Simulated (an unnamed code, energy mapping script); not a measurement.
**Spin model of Ba3Cr2O8 from collinear orders**

How strongly do the moments of Ba3Cr2O8 couple under PBEsol? The plan is to run several orders and fit a Heisenberg model.

Main program and level: unnamed code; PBEsol; plane waves, collinear spin, no spin–orbit coupling.

In doubt: warnings of the run leave room for a lower electronic state (steps 3, 5, 6), so energies may not be the lowest and differences between runs may mislead.

## (1) Set-up

The structure is trigonal, space group R-3m (No. 166). The conventional cell has a = 5.745 Å, b = 5.745 Å, c = 21.388 Å, α = 90.00°, β = 90.00°, γ = 120.00°. Ba has 12 O at 2.76 to 3.32 Å nearest. Nearest to Ba lie 10 O at 2.63 to 2.93 Å. Nearest to Cr lie 4 O at 1.68 to 1.71 Å. Nearest to O lie 1 Cr at 1.71 Å and 4 Ba at 2.76 to 2.93 Å. O has 1 Cr at 1.68 Å and 4 Ba at 2.63 to 3.32 Å nearest. Farther neighbours and most contacts between anions are not listed.

A plain semilocal functional is the cheapest rung. It tends to spread open shells too far.

## (2) Parallel start in cell A (13 atoms)

The parallel order is the zero of energy for this cell and mesh.

File input.yaml:

```yaml
crystal:
  lattice:
    - [-2.8725, 4.975315944, 0.0]
    - [-5.745, 0.0, 0.0]
    - [-2.8725, 1.658438648, 7.129433333]
  atoms:
    - { symbol: Ba, position: [0.0, 0.0, 0.0] }
    - { symbol: Ba, position: [0.794076, 0.794076, 0.617772] }
    - { symbol: Ba, position: [0.205924, 0.205924, 0.382228] }
    - { symbol: Cr, position: [0.592958, 0.592958, 0.221126], spin: 3.0 }
    - { symbol: Cr, position: [0.407042, 0.407042, 0.778874], spin: 3.0 }
    - { symbol: O, position: [0.27297, 0.27297, 0.69613] }
    - { symbol: O, position: [0.75793, 0.27297, 0.69613] }
    - { symbol: O, position: [0.27297, 0.75793, 0.69613] }
    - { symbol: O, position: [0.72703, 0.72703, 0.30387] }
    - { symbol: O, position: [0.72703, 0.24207, 0.30387] }
    - { symbol: O, position: [0.24207, 0.72703, 0.30387] }
    - { symbol: O, position: [0.67128, 0.67128, 0.98616] }
    - { symbol: O, position: [0.32872, 0.32872, 0.01384] }
magnetization:
  spin_polarized: true
kpoints:
  mp_grid: { grid: [6, 6, 6] }
hamiltonian:
  xc: pbesol
scf:
  occupations: { method: fermi_dirac, width: 0.05 }
output:
  eigenvalues: true
```

Started as:

```sh
$ dft run input.yaml --threads 8 --pin off --max-ram 61440MiB --backend cuda --events-out ev --progress --plain --runs-dir out --max-vram 78GiB
```

Numbers of over 12 decimals in the logs are rounded to 6 here.

The program printed:

```text
Engine: dft, aarch64-unknown-linux-gnu
Pseudopotentials: kind: paw
Pseudopotential: Ba, paw, valence charge 10, recommended cutoff 420 eV (normal), Ba.paw
Pseudopotential: Cr, paw, valence charge 14, recommended cutoff 420 eV (normal), Cr.paw
Pseudopotential: O, paw, valence charge 6, recommended cutoff 420 eV (normal), O.paw
Functional definition: PBEsol
  exchange = pbesol_x
  correlation = pbesol_c
[...]
Crystal: 13 atoms, lattice volume = 203.782 Å³
Basis set: ecut = 420 eV, 3959 PW (Γ)
Bands: 69, of which v1, the nominal top of the filled ones, is band 53 counted from 1 (52 counted from 0)
Symmetry: 12 space group operations
Space group: R-3m (ITA 166), of the structure as read, at distance tolerance 5.9e-5 Å
Magnetic group: BNS 166.97 (UNI 1327), of the structure as read, at distance tolerance 5.9e-5 Å
k-points: 32 of 216
Non-local potential: Ba, projectors of the file, l = 0: 3, l = 1: 2, l = 2: 2, l = 3: 2
Non-local potential: Cr, projectors of the file, l = 0: 3, l = 1: 2, l = 2: 3, l = 3: 1
Non-local potential: O, projectors of the file, l = 0: 2, l = 1: 2, l = 2: 1
PAW form: soft (Blöchl's): semilocal exchange-correlation on the pseudo side does not see the compensation charge
PAW frozen core: Ba, regenerated for the run's functional, and the local potential with it (the file was generated under x = pbe(κ = 0.804, μ = 0.219515), c = pbe(β = 0.066725))
PAW frozen core: Cr, regenerated for the run's functional, and the local potential with it (the file was generated under x = pbe(κ = 0.804, μ = 0.219515), c = pbe(β = 0.066725))
PAW frozen core: O, regenerated for the run's functional, and the local potential with it (the file was generated under x = pbe(κ = 0.804, μ = 0.219515), c = pbe(β = 0.066725))
PAW one-centre angular grid: Ba, 194 points (default); XC on 64 Gauss nodes
PAW one-centre angular grid: Cr, 590 points (default); XC on 64 Gauss nodes
PAW one-centre angular grid: O, 110 points (default); XC on 64 Gauss nodes
Initial density: superposition of atomic densities (chi_scale 0.1, normalization cell, long waves kept (reshape's long-wave potential 0.04 eV rms))
Starting moments: Σ|m| = 6 μB on 2 of 13 sites
Initial wavefunctions: pseudopotential atomic-orbital guess
[...]
Functional: x = pbesol(κ = 0.804, μ = 0.123457), c = pbesol(β = 0.046)
SCF iter   1: F=—  HF=-28795.739081 eV  |F-HF|=—  |Δ(HF+E_count)|=         —  Δρ=9.68e-2 (↑9.68e-2 ↓2.73e-2)  dr2=3.08e1  dr2_m=5.00e0  M=1.984 μB ∫|m|=2.649 μB  β_m=0.30  ethr=3.10e-3  ⟨swp⟩=10.0  Hψ=23027  notcnv=0
Mixer restart at iter 1: flushing history
preconditioner: auto → Kerker (q_TF=auto, 2.447 Å⁻¹)  [metal: Δε(μ)=0.014 eV  Ē_g=12.097 eV  σ=0.050 eV  W_gap=0.07  n_scr=52 (ndim 8)  ℏωp=23.8 eV  f_vac=0.000  D(μ)=6.58/eV (n_scr^D=52)]
spin=Collinear: Kerker preconditioning applied to the charge; magnetization (m = ρ↑ − ρ↓) channel mixes plain (no charge-response kernel on spin).
SCF iter   2: F=—  HF=-28789.464109 eV  |F-HF|=—  |Δ(HF+E_count)|=    6.27e0  Δρ=5.27e-2 (↑5.27e-2 ↓2.62e-2)  dr2=9.97e0  dr2_m=2.13e0  M=2.000 μB ∫|m|=2.356 μB  β_m=0.46  ethr=3.10e-3  ⟨swp⟩=4.7  Hψ=16205  notcnv=0  defer=96
SCF iter   3: F=—  HF=-28786.219544 eV  |F-HF|=—  |Δ(HF+E_count)|=    3.24e0  Δρ=1.36e-2 (↑1.36e-2 ↓1.26e-2)  dr2=1.77e0  dr2_m=1.78e-1  M=2.000 μB ∫|m|=2.253 μB  β_m=0.60  ethr=3.10e-3  ⟨swp⟩=3.5  Hψ=7923  notcnv=0  defer=352
SCF iter   4: F=—  HF=-28785.954021 eV  |F-HF|=—  |Δ(HF+E_count)|=   2.66e-1  Δρ=6.14e-3 (↑5.77e-3 ↓6.14e-3)  dr2=4.90e-1  dr2_m=1.72e-3  M=2.000 μB ∫|m|=2.203 μB  β_m=0.75  ethr=1.67e-3  ⟨swp⟩=4.0  Hψ=9201  notcnv=0  defer=352
SCF iter   5: F=—  HF=-28785.970065 eV  |F-HF|=—  |Δ(HF+E_count)|=   1.60e-2  Δρ=3.57e-3 (↑3.57e-3 ↓2.72e-3)  dr2=9.53e-2  dr2_m=1.05e-3  M=2.000 μB ∫|m|=2.184 μB  β_m=0.81  ethr=4.62e-4  ⟨swp⟩=3.1  Hψ=7840  notcnv=0  defer=352
SCF iter   6: F=—  HF=-28785.943101 eV  |F-HF|=—  |Δ(HF+E_count)|=   2.70e-2  Δρ=2.36e-3 (↑2.36e-3 ↓2.30e-3)  dr2=5.87e-2  dr2_m=2.50e-5  M=2.000 μB ∫|m|=2.172 μB  β_m=0.77  ethr=8.99e-5  ⟨swp⟩=2.9  Hψ=8895  notcnv=0  defer=448
[...]
SCF iter  14: F=—  HF=-28785.948102 eV  |F-HF|=—  |Δ(HF+E_count)|=   3.41e-7  Δρ=3.29e-6 (↑2.81e-6 ↓3.29e-6)  dr2=1.04e-7  dr2_m=1.17e-9  M=2.000 μB ∫|m|=2.173 μB  β_m=0.90  ethr=1.87e-9  ⟨swp⟩=2.0  Hψ=6715  notcnv=0  defer=448
SCF iter  15: F=—  HF=-28785.948102 eV  |F-HF|=—  |Δ(HF+E_count)|=   5.15e-8  Δρ=2.61e-6 (↑2.07e-6 ↓2.61e-6)  dr2=5.25e-8  dr2_m=2.56e-10  M=2.000 μB ∫|m|=2.173 μB  β_m=0.95  ethr=9.79e-11  ⟨swp⟩=2.0  Hψ=7553  notcnv=0  defer=448
SCF iter  16: F=-28785.948102 eV  HF=-28785.948102 eV  |F-HF|=2.36e-8  |Δ(HF+E_count)|=   3.81e-9  Δρ=1.75e-6 (↑1.75e-6 ↓1.65e-6)  dr2=2.57e-8  dr2_m=2.41e-11  M=2.000 μB ∫|m|=2.173 μB  ethr=4.95e-11  ⟨swp⟩=11.4  Hψ=21765  notcnv=0
SCF 1 converged in 16 iterations: F = -28785.948102 eV  dr2 = 2.57e-8
  greatest PAW one-centre occupation: 1.000 electrons in one spin orbital (limit 2), on the Cr atom at site 4 (counted from 0), in its partial waves of l = 0
SCF converged after 16 iterations
Magnetization: 2.0000 μB (54.0000 up, 52.0000 down)
Absolute magnetization: 2.1839 μB (∫|ρ↑−ρ↓|, with the PAW one-centre terms)
Spin contamination: 0.0247 ħ² per cell (⟨S²⟩ above its minimum at these occupations)
Per-site moments (μB) at R_I (Å): [(0.00284251, 1.138063), (0.005388, 1.083389), (0.005388, 1.083389), (0.699925, 0.691009), (0.699925, 0.691009), (0.00953978, 0.706742), (0.00953978, 0.706742), (0.00953978, 0.706742), (0.00953978, 0.706742), (0.00953978, 0.706742), (0.00953978, 0.706742), (0.00722695, 0.691009), (0.00722695, 0.691009)]
Free energy (F): -28785.948102 eV
Harris-Foulkes:  -28785.948102 eV  (|F-HF|=2.36e-8)
Internal energy: -28785.866770 eV  (E = F + TS)
E sigma→0 (E₀):  -28785.907436 eV
Entropy (-TS):   -0.081332 eV (-6.256 meV/atom)
Fermi energy:    9.744407 eV
--- Per-component energies (eV) ---
  E_band       = -715.197023
  E_kinetic    = 2578.396049
  E_local      = -8373.461994  (includes V_loc(G=0)·N_el)
  E_nonlocal   = 719.171153
  E_hartree    = 3367.287090
  E_xc         = -1360.173233
  E_vxc        = -1508.951450  (∫ρ·V_xc dr)
  E_paw        = -18968.259237  (= ΣΔE_a)
  E_vpaw       = -864.943113  (= ΣTr[D̂ρ^β])
  E_aug_tail   = 0.020011  (compensation charges beyond the density's cutoff)
  E_ewald      = -6749.903210
  E_core_change = 1.056602  (= ΣΔE_core)
  E_smearing   = -0.081332  (= −TS)
  E_closure    = 0.000000  (closes the sum)
  Σ components = -28785.948102   (vs F -28785.948102, Δ=0.00e0)
--- Band table (eV; the first three rows and the last of 64) ---
  k-point 0 ↑: bands = [... 49 lower, 6.4882, 6.5056, 6.7218, 9.7004, 9.7004, 9.7294, 9.7294, 11.4541, ... 6 higher]
  k-point 1 ↑: bands = [... 49 lower, 6.6292, 6.6292, 6.7191, 9.6860, 9.6860, 9.7292, 9.7292, 11.3795, ... 6 higher]
  k-point 2 ↑: bands = [... 49 lower, 6.7137, 6.7598, 6.7598, 9.6659, 9.6659, 9.7212, 9.7212, 11.2421, ... 6 higher]
  k-point 31 ↓: bands = [... 49 lower, 6.4480, 6.5663, 6.7083, 10.5394, 10.6069, 10.7464, 10.8821, 11.4300, ... 5 higher]
```

It took 2.7 s on 1 × NVIDIA GB200 with 8 threads of Arm Neoverse V2, shared host; peak memory 1.1 GiB.

In the SCF lines HF is the Harris–Foulkes energy and dr2 the Hartree energy of the density residual, in eV; the loop may stop once dr2 is under the threshold and the program's other checks hold. Hψ counts applications of the Hamiltonian.

Spin moment in the sphere by atom:

```csv
atom,spin moment in the sphere (μB)
Ba1,0.003
Ba2,0.005
Ba3,0.005
Cr4,0.700
Cr5,0.700
O6,0.010
O7,0.010
O8,0.010
O9,0.010
O10,0.010
O11,0.010
O12,0.007
O13,0.007
```

The run ends ferromagnetic.

## (3) Run 2 (compensated +−; cell A, 13 atoms)

This order reverses 1 of the 1 neighbours at 3.98 Å, 3 of the 3 neighbours at 4.58 Å and 0 of the 6 neighbours at 5.75 Å, counted for an average magnetic atom.

input.yaml: that of step 2 with these lines changed.

```diff
@@ -10,3 +10,3 @@
     - { symbol: Cr, position: [0.592958, 0.592958, 0.221126], spin: 3.0 }
-    - { symbol: Cr, position: [0.407042, 0.407042, 0.778874], spin: 3.0 }
+    - { symbol: Cr, position: [0.407042, 0.407042, 0.778874], spin: -3.0 }
     - { symbol: O, position: [0.27297, 0.27297, 0.69613] }
```

The program printed:

```text
[...]
Crystal: 13 atoms, lattice volume = 203.782 Å³
Basis set: ecut = 420 eV, 3959 PW (Γ)
Bands: 69, of which v1, the nominal top of the filled ones, is band 53 counted from 1 (52 counted from 0)
Symmetry: 6 space group operations
[...]
k-points: 32 of 216 (time reversal used)
[...]
Starting moments: Σ|m| = 6 μB on 2 of 13 sites
Starting magnetic order: antiferromagnet; an inversion exchanges its spin sublattices: spin-degenerate at every k-point
[...]
SCF iter   1: F=—  HF=-28795.648011 eV  |F-HF|=—  |Δ(HF+E_count)|=         —  Δρ=7.12e-2 (↑7.12e-2 ↓7.12e-2)  dr2=3.12e1  dr2_m=4.96e0  M=-0.000 μB ∫|m|=2.466 μB  β_m=0.30  ethr=3.10e-3  ⟨swp⟩=9.5  Hψ=22932  notcnv=0  defer=9
[...]
SCF iter   6: F=—  HF=-28785.921026 eV  |F-HF|=—  |Δ(HF+E_count)|=   2.67e-2  Δρ=2.60e-3 (↑2.34e-3 ↓2.60e-3)  dr2=6.47e-2  dr2_m=2.46e-4  M=0.017 μB ∫|m|=2.094 μB  β_m=0.75  ethr=9.70e-5  ⟨swp⟩=2.9  Hψ=8415  notcnv=0  defer=448
[...]
SCF iter  17: F=—  HF=-28785.924322 eV  |F-HF|=—  |Δ(HF+E_count)|=   1.26e-8  Δρ=3.56e-6 (↑3.56e-6 ↓3.37e-6)  dr2=6.98e-8  dr2_m=9.42e-9  M=0.000 μB ∫|m|=2.094 μB  β_m=0.70  ethr=1.09e-10  ⟨swp⟩=2.0  Hψ=6801  notcnv=0  defer=448
[...]
SCF iter  19: F=-28785.924322 eV  HF=-28785.924322 eV  |F-HF|=1.38e-8  |Δ(HF+E_count)|=   3.64e-9  Δρ=1.56e-6 (↑1.35e-6 ↓1.56e-6)  dr2=1.59e-8  dr2_m=4.34e-10  M=-0.000 μB ∫|m|=2.094 μB  ethr=3.19e-11  ⟨swp⟩=12.4  Hψ=21649  notcnv=0
SCF 1 converged in 19 iterations: F = -28785.924322 eV  dr2 = 1.59e-8
[...]
WARN: an SCF from ferromagnetic starting moments (0.00, 0.00, 0.00, -3.00, -3.00, 0.00, 0.00, 0.00, 0.00, 0.00, 0.00, 0.00, 0.00 Bohr magnetons, atom by atom) was not made, by what the run has read of turns of its moments that order reads lower: the deck asks for what bars it, or types moments that do (magnetization.spin_polarized, in the input reference, names some of the keys), or the run goes by scf.lower_state_search: light, the default, which as a rule tries one only behind a close that has lost an order of both signs, or on which an open d or half-filled 4f shell of a PAW file has lost a moment that was set nearer to Hund's than to what is left; [rest of the remark cut]
SCF converged after 19 iterations
Magnetization: -0.0000 μB (53.0000 up, 53.0000 down)
Absolute magnetization: 2.1060 μB (∫|ρ↑−ρ↓|, with the PAW one-centre terms)
[...]
Per-site moments (μB) at R_I (Å): [(-7.74988583398519e-8, 1.138063), (7.463909160493372e-5, 1.083389), (-7.482623857781403e-5, 1.083389), (0.681304, 0.691009), (-0.681306, 0.691009), (-0.011469, 0.706742), (-0.011469, 0.706742), (-0.011469, 0.706742), (0.011467, 0.706742), (0.011467, 0.706742), (0.011467, 0.706742), (0.00700523, 0.691009), (-0.0070067, 0.691009)]
Free energy (F): -28785.924322 eV
[...]
Internal energy: -28785.838473 eV  (E = F + TS)
E sigma→0 (E₀):  -28785.881398 eV
Entropy (-TS):   -0.085849 eV (-6.604 meV/atom)
Fermi energy:    9.736226 eV
[...]
--- Band table (eV; the first three rows and the last of 64) ---
  k-point 0 ↑: bands = [... 49 lower, 6.5303, 6.5308, 6.7532, 9.7237, 9.7237, 10.6397, 10.6397, 11.5460, ... 6 higher]
  k-point 1 ↑: bands = [... 49 lower, 6.6517, 6.6517, 6.7506, 9.7166, 9.7166, 10.6339, 10.6339, 11.4635, ... 6 higher]
  k-point 2 ↑: bands = [... 49 lower, 6.7453, 6.7808, 6.7808, 9.7028, 9.7028, 10.6233, 10.6233, 11.3079, ... 6 higher]
  k-point 31 ↓: bands = [... 49 lower, 6.4220, 6.5449, 6.6843, 9.6620, 9.8261, 10.5988, 10.7794, 11.0955, ... 5 higher]
```

The job ended after 3.5 s (1 × NVIDIA GB200 with 8 threads; peak memory 1.2 GiB; 10 s of CPU time).

Spin moment in the sphere by atom:

```csv
atom,spin moment in the sphere (μB)
Ba1,0.000
Ba2,0.000
Ba3,0.000
Cr4,0.681
Cr5,-0.681
O6,-0.011
O7,-0.011
O8,-0.011
O9,0.011
O10,0.011
O11,0.011
O12,0.007
O13,-0.007
```

The run ends antiferromagnetic, 13.02 meV a magnetic atom above the parallel order of its cell (energies taken at zero occupation width, not the printed F).

## (4) Parallel start in cell B (26 atoms)

The parallel order again, as the reference for this cell.

File input.yaml:

```yaml
crystal:
  lattice:
    - [-2.8725, 4.975315944, 0.0]
    - [2.8725, 1.658438648, 7.129433333]
    - [5.745, 3.316877296, -7.129433333]
  atoms:
    - { symbol: Ba, position: [0.0, 0.0, 0.0] }
    - { symbol: Ba, position: [0.5, 0.5, 0.5] }
    - { symbol: Ba, position: [0.0, 0.411848, 0.794076] }
    - { symbol: Ba, position: [0.5, 0.911848, 0.294076] }
    - { symbol: Ba, position: [0.0, 0.588152, 0.205924] }
    - { symbol: Ba, position: [0.5, 0.088152, 0.705924] }
    - { symbol: Cr, position: [0.0, 0.814084, 0.592958], spin: 3.0 }
    - { symbol: Cr, position: [0.5, 0.314084, 0.092958], spin: 3.0 }
    - { symbol: Cr, position: [0.0, 0.185916, 0.407042], spin: 3.0 }
    - { symbol: Cr, position: [0.5, 0.685916, 0.907042], spin: 3.0 }
    - { symbol: O, position: [0.75752, 0.21158, 0.51545] }
    - { symbol: O, position: [0.25752, 0.71158, 0.01545] }
    - { symbol: O, position: [0.24248, 0.21158, 0.51545] }
    - { symbol: O, position: [0.74248, 0.71158, 0.01545] }
    - { symbol: O, position: [0.0, 0.9691, 0.27297] }
    - { symbol: O, position: [0.5, 0.4691, 0.77297] }
    - { symbol: O, position: [0.24248, 0.78842, 0.48455] }
    - { symbol: O, position: [0.74248, 0.28842, 0.98455] }
    - { symbol: O, position: [0.0, 0.0309, 0.72703] }
    - { symbol: O, position: [0.5, 0.5309, 0.22703] }
    - { symbol: O, position: [0.75752, 0.78842, 0.48455] }
    - { symbol: O, position: [0.25752, 0.28842, 0.98455] }
    - { symbol: O, position: [0.0, 0.65744, 0.67128] }
    - { symbol: O, position: [0.5, 0.15744, 0.17128] }
    - { symbol: O, position: [0.0, 0.34256, 0.32872] }
    - { symbol: O, position: [0.5, 0.84256, 0.82872] }
magnetization:
  spin_polarized: true
kpoints:
  mp_grid: { grid: [5, 4, 3] }
hamiltonian:
  xc: pbesol
scf:
  occupations: { method: fermi_dirac, width: 0.05 }
output:
  eigenvalues: true
```

The program printed:

```text
[...]
Crystal: 26 atoms, lattice volume = 407.564 Å³
Basis set: ecut = 420 eV, 7951 PW (Γ)
Bands: 138, of which v1, the nominal top of the filled ones, is band 106 counted from 1 (105 counted from 0)
Symmetry: 8 space group operations
[...]
k-points: 21 of 60
[...]
Starting moments: Σ|m| = 12 μB on 4 of 26 sites
[...]
SCF iter   1: F=—  HF=-57591.493923 eV  |F-HF|=—  |Δ(HF+E_count)|=         —  Δρ=9.66e-2 (↑9.66e-2 ↓2.73e-2)  dr2=6.11e1  dr2_m=9.97e0  M=3.970 μB ∫|m|=5.288 μB  β_m=0.30  ethr=3.10e-3  ⟨swp⟩=8.7  Hψ=27866  notcnv=0
[...]
SCF iter   6: F=—  HF=-57571.887037 eV  |F-HF|=—  |Δ(HF+E_count)|=   4.95e-2  Δρ=2.26e-3 (↑2.11e-3 ↓2.26e-3)  dr2=1.09e-1  dr2_m=1.39e-4  M=4.000 μB ∫|m|=4.350 μB  β_m=0.79  ethr=8.50e-5  ⟨swp⟩=3.3  Hψ=11373  notcnv=0  defer=689
[...]
SCF 1 converged in 17 iterations: F = -57571.895711 eV  dr2 = 2.55e-8
[...]
SCF converged after 17 iterations
[...]
```

Run time: 5.8 s. Hardware: 1 × NVIDIA GB200 with 8 threads; peak memory 1.2 GiB.

The run ends ferromagnetic. For each magnetic atom its energy differs from the parallel run of the first cell by 0.11 meV, an error that one common reference would have brought in.

## (5) Order 4: compensated +−−+, cell B of 26 atoms

This order reverses 1 of the 1 neighbours at 3.98 Å, 1 of the 3 neighbours at 4.58 Å and 4 of the 6 neighbours at 5.75 Å, counted for an average magnetic atom.

input.yaml: that of step 4 with these lines changed.

```diff
@@ -13,4 +13,4 @@
     - { symbol: Cr, position: [0.0, 0.814084, 0.592958], spin: 3.0 }
-    - { symbol: Cr, position: [0.5, 0.314084, 0.092958], spin: 3.0 }
-    - { symbol: Cr, position: [0.0, 0.185916, 0.407042], spin: 3.0 }
+    - { symbol: Cr, position: [0.5, 0.314084, 0.092958], spin: -3.0 }
+    - { symbol: Cr, position: [0.0, 0.185916, 0.407042], spin: -3.0 }
     - { symbol: Cr, position: [0.5, 0.685916, 0.907042], spin: 3.0 }
```

The program printed:

```text
[...]
Crystal: 26 atoms, lattice volume = 407.564 Å³
Basis set: ecut = 420 eV, 7951 PW (Γ)
Bands: 138, of which v1, the nominal top of the filled ones, is band 106 counted from 1 (105 counted from 0)
Symmetry: 4 space group operations
[...]
k-points: 21 of 60
[...]
Starting moments: Σ|m| = 12 μB on 4 of 26 sites
Starting magnetic order: antiferromagnet; a translation exchanges its spin sublattices: spin-degenerate at every k-point
[...]
SCF iter   4: F=—  HF=-57571.808414 eV  |F-HF|=—  |Δ(HF+E_count)|=   5.66e-1  Δρ=5.90e-3 (↑5.90e-3 ↓5.87e-3)  dr2=9.76e-1  dr2_m=4.46e-3  M=0.002 μB ∫|m|=4.120 μB  β_m=0.73  ethr=1.69e-3  ⟨swp⟩=5.6  Hψ=10369  notcnv=0  defer=730
[...]
SCF 1 converged in 19 iterations: F = -57571.806973 eV  dr2 = 7.35e-8
[...]
SCF converged after 19 iterations
[...]
```

Run time: 5 s. Hardware: 1 × NVIDIA GB200 with 8 threads; peak memory 1.2 GiB.

The run ends antiferromagnetic, 27.49 meV a magnetic atom above the parallel order of its cell (energies taken at zero occupation width, not the printed F).

## (6) Order 5: compensated +−+−, cell B of 26 atoms

This order reverses 0 of the 1 neighbours at 3.98 Å, 2 of the 3 neighbours at 4.58 Å and 4 of the 6 neighbours at 5.75 Å, counted for an average magnetic atom.

input.yaml: that of step 5 with these lines changed.

```diff
@@ -14,4 +14,4 @@
     - { symbol: Cr, position: [0.5, 0.314084, 0.092958], spin: -3.0 }
-    - { symbol: Cr, position: [0.0, 0.185916, 0.407042], spin: -3.0 }
-    - { symbol: Cr, position: [0.5, 0.685916, 0.907042], spin: 3.0 }
+    - { symbol: Cr, position: [0.0, 0.185916, 0.407042], spin: 3.0 }
+    - { symbol: Cr, position: [0.5, 0.685916, 0.907042], spin: -3.0 }
     - { symbol: O, position: [0.75752, 0.21158, 0.51545] }
```

The program printed:

```text
[...]
Crystal: 26 atoms, lattice volume = 407.564 Å³
Basis set: ecut = 420 eV, 7951 PW (Γ)
Bands: 138, of which v1, the nominal top of the filled ones, is band 106 counted from 1 (105 counted from 0)
Symmetry: 4 space group operations
[...]
k-points: 21 of 60
[...]
Starting moments: Σ|m| = 12 μB on 4 of 26 sites
[...]
SCF iter  22: F=-57571.835554 eV  HF=-57571.835554 eV  |F-HF|=1.33e-7  |Δ(HF+E_count)|=   1.30e-8  Δρ=3.63e-6 (↑3.58e-6 ↓3.63e-6)  dr2=1.41e-7  dr2_m=3.43e-8  M=-0.000 μB ∫|m|=4.189 μB  β_m=1.00  ethr=5.98e-12  ⟨swp⟩=2.0  Hψ=10218  notcnv=0  κ⁻¹=1.0e0(r=1)
[...]
SCF 1 converged in 24 iterations: F = -57571.835554 eV  dr2 = 8.43e-9
[...]
SCF converged after 24 iterations
[...]
```

Wall time 6.9 s (1 × NVIDIA GB200 with 8 threads); peak memory 1.2 GiB; 33 s of CPU time.

The run ends antiferromagnetic, 18.39 meV a magnetic atom above the parallel order of its cell (energies taken at zero occupation width, not the printed F).

(Part 1 of 2 ends here.)

[Logs and program files are shortened in this print: banners, set-up blocks, solver, clock and traceback lines can be left out without a mark of their own.]

[Logs are printed without paths, hosts, clocks, repeated set-up lines and the standing remarks that a program may print on its own settings, such as how far it seeks lower states.]

[Hosts, paths, dates, database ids (printed as entryN), source tags and the programs' standing remarks are cut or masked in the printed files.]

[Where a cell is said to come from a database of computed structures, the database is the Materials Project.]
